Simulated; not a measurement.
# SnSe2 (layers cut from the bulk crystal): the gap up the ladder of methods, part 2 of 2

What gap does each level of theory give for SnSe2 (layers cut from the bulk crystal), and in what time?

Density functionals, hybrids and G0W0, plane waves, PAW. Known limits of the many-body steps: finite bands, screening cutoff and k mesh; no spin-orbit coupling in G0W0; screening cutoff under 40 eV in some runs.

So far. Step 3 (PBE+SOC on the 6×6×1 mesh): Over mesh and listed points the gap is 0.726 eV, from k = Γ to k = (0.500, 0.000, 0.000). The least direct gap found is 1.104 eV, at k = (0.500, 0.000, 0.000). PBE+SOC against PBE: 0.726 − 0.772 = −0.046 eV. Mesh, set of files and cutoff are the same, but the valence top lies at another k point, so this need not be the shift of one pair of states.

### 5. G0W0@PBE, 6×6×1 mesh, 446 empty bands, screening to 65 eV, PAW set soft_1 files

G0W0 replaces the xc potential by a self-energy built once from the orbitals of the start. Levels are corrected in the window of bands that the input names, at points of the mesh.

This step: G0W0 on PBE, plane waves, PAW; PAW set soft_1.

Input file input.yaml:

```yaml
crystal:
  lattice:
    - [3.8274010816, 0.0, 0.0]
    - [-1.9137005408, 3.3146265671, 0.0]
    - [0.0, 0.0, 29.6]
  atoms:
    - { symbol: Se, position: [0.3333333333, 0.6666666667, 0.4459770115] }
    - { symbol: Sn, position: [0.0, 0.0, 0.5] }
    - { symbol: Se, position: [0.6666666667, 0.3333333333, 0.5540229885] }
  periodic: [true, true, false]
kpoints:
  mp_grid: { grid: [6, 6, 1] }
hamiltonian:
  xc: pbe
  pseudopotentials: { kind: paw, paw: { folder: soft_1 } }
scf:
  occupations: { method: fixed }
  convergence: { dr2_threshold: 1.0e-10 }
gw:
  n_empty_bands: 446
  ecut_chi: 65.0
  qp_bands: [v2, c2]
  qp_kpoints: band_edges
  screening: { model: contour_deformation }
```

On the command line:

```bash
$ dft run input.yaml --threads 2 --pin off --max-ram 92160MiB --backend cuda --events-out ev --progress --plain --runs-dir out --devices 1 --max-vram 13GiB
```

Numbers of over 12 decimals in the logs are rounded to 6 here.

The program printed:

```text
GPUs: using 1 of 1 available (devices: 1).
[...]
GPU FFT provider: cuFFT
GPU libraries: cuBLAS 13.8.2, cuFFT 12.4.0, cuSOLVER 12.3.4
Crystal: 3 atoms, lattice volume = 375.518 Å³
Basis set: ecut = 420 eV, 7323 PW (Γ)
Bands: 28, of which v1, the nominal top of the filled ones, is band 23 counted from 1 (22 counted from 0)
Symmetry: 12 space group operations
[...]
k-points: 7 of 36
[...]
1    25     -2.1059    -7.7574    -3.5829   -11.8541  0.7672    -1.5820    -1.5922  root
[...]
6    22     -6.8425   -16.8285     2.0733   -14.2514  0.6929    -7.3600    -7.3463  root
     6    23     -6.8425   -16.8285     2.0733   -14.2514  0.6929    -7.3600    -7.3463  root
     6    24     -4.1755   -11.0832    -2.9602   -14.6511  0.7285    -3.5536    -3.5677  root
     6    25     -0.7508    -7.9014    -3.9056   -12.3698  0.7444    -0.1700    -0.1881  root
[key lines of the parts left out:]
SCF converged after 10 iterations
Free energy (F): -16963.463552 eV
Fermi energy:    -5.975976 eV
```

Run time: 20 s. Hardware: 1 × NVIDIA H100 80GB HBM3 (shared by 6 runs) with 2 threads of AMD EPYC 7R13 (Zen 3), shared host; peak memory 1.9 GiB; 26 s of CPU time.

This step gave:

```yaml
bands_summed: 469
plane_waves_in_the_screening_matrix: 477
g0w0_gap_over_the_corrected_points: 1.702 eV
k_of_the_valence_top: 0, 0.1667, 0
k_of_the_conduction_bottom: 0, -0.5, 0
starting_gap_on_the_mesh: 0.7831 eV
z_at_the_valence_top: 0.7148
z_at_the_conduction_bottom: 0.7426
least_direct_g0w0_gap_over_the_corrected_points: 2.067 eV
```

Over 6 of 7 irreducible mesh points the G0W0 gap is 1.702 eV, from k = (0.000, 0.167, 0.000) to k = (0.000, -0.500, 0.000). The PBE gap of this run on the mesh is 0.783 eV. The two states that bound the G0W0 gap lie that far apart at the start, so the correction of the gap is 1.702 − 0.783 = +0.919 eV.

### 6. Gap and time by level

Each gap is the least one over the points named; times are wall times on shared hosts, not benchmarks. A G0W0 time includes the run's own self-consistent start. Runs with listed points see these and the mesh alone, so an edge that moves elsewhere is missed. Rows marked * are further runs, not shown as steps, whose inputs differ from the G0W0 step on the same start in the columns given; solver thresholds can differ too. Symmetry makes (0.500, 0.000, 0.000) and (0.000, -0.500, 0.000) one point.

```
    level   mesh       files, cutoff  bands summed, screening                          points  gap (eV)            valence top       conduction bottom  least direct gap (eV)   time
      PBE  6×6×1  soft_1 PAW, 420 eV                        -                   mesh and path     0.772  (0.100, 0.000, 0.000)   (0.500, 0.000, 0.000)                  1.117  5.6 s
  PBE+SOC  6×6×1  soft_1 PAW, 420 eV                        -          mesh and listed points     0.726                      Γ   (0.500, 0.000, 0.000)                  1.104  9.8 s
    HSE06  6×6×1  soft_1 PAW, 420 eV                        -          mesh and listed points     1.406  (0.100, 0.000, 0.000)   (0.500, 0.000, 0.000)                  1.787   27 s
G0W0@PBE*  6×6×1  soft_1 PAW, 420 eV               207, 36 eV  6 of 7 irreducible mesh points     1.681  (0.000, 0.167, 0.000)  (0.000, -0.500, 0.000)                  2.068   19 s
 G0W0@PBE  6×6×1  soft_1 PAW, 420 eV               469, 65 eV  6 of 7 irreducible mesh points     1.702  (0.000, 0.167, 0.000)  (0.000, -0.500, 0.000)                  2.067   20 s
```

### 7. Summary of results

```yaml
pbe_over_mesh_and_path: 0.772 eV
pbe_soc_over_mesh_and_listed_points: 0.726 eV
hse06_over_mesh_and_listed_points: 1.406 eV
g0w0_pbe_469_bands_6x6x1_over_6_of_7_irreducible_mesh_points: 1.702 eV
known_limits: finite bands, screening cutoff and k mesh; no spin-orbit coupling in G0W0; screening cutoff under 40 eV in some runs
```

The rows run from 0.726 eV (PBE+SOC) to 1.702 eV (G0W0@PBE (469 bands, 6×6×1)). They differ in bands and screening cutoff of G0W0 and the points over which the gap was sought as well as in level, so only pairs that share these are like for like. HSE06 against PBE: 1.406 − 0.772 = +0.634 eV, with the same mesh, files and cutoff, and both edges at the same k points. G0W0@PBE (469 bands, 6×6×1) moves the gap of its own start on the mesh by 1.702 − 0.783 = +0.919 eV, between the same two levels. Over mesh and path, PBE puts the valence top at k = (0.100, 0.000, 0.000), where no G0W0 correction was computed. The G0W0 gap over the whole zone is therefore not known from this run; at its settings it can only be equal to or under the 1.702 eV found, and no correction is carried over from another point. For the start itself the gap is 0.772 eV over mesh and path and 0.783 eV on the mesh of the G0W0 run. What spin-orbit coupling does to the G0W0 levels was not computed, so no sum with the G0W0 gap is formed. For G0W0@PBE: from 207 bands and 36 eV to 469 bands and 65 eV the gap moves by 1.702 − 1.681 = +0.021 eV; bands and screening cutoff rise together, so their parts are not told apart. Two runs can't test a law of convergence, so the limit is not known. The G0W0 runs are scalar-relativistic. No pair of G0W0 runs that differ in the mesh alone is shown (6×6×1 is a supercell whose nearest images lie 23 Å apart), so the error from the mesh is not known here. G0W0 is shown with one set of atomic data (soft_1 PAW), so the error from the files is not known here. A screening cutoff under 40 eV is crude: G0W0@PBE with 207 bands at 36 eV.

[Paths, hosts, dates, memory and timing lines, banners, echoed tables and standing remarks are left out of the program output.]

[Logs are printed without paths, hosts, clocks, repeated set-up lines and the standing remarks that a program may print on its own settings, such as how far it seeks lower states.]

[Runs of the session that timed out or met a known fault of the program may be left out.]

[Cells called generated may have been cut or substituted from an entry of the Crystallography Open Database or the Materials Project.]

[Hosts, paths, dates, database ids (printed as entryN), source tags and the programs' standing remarks are cut or masked in the printed files.]
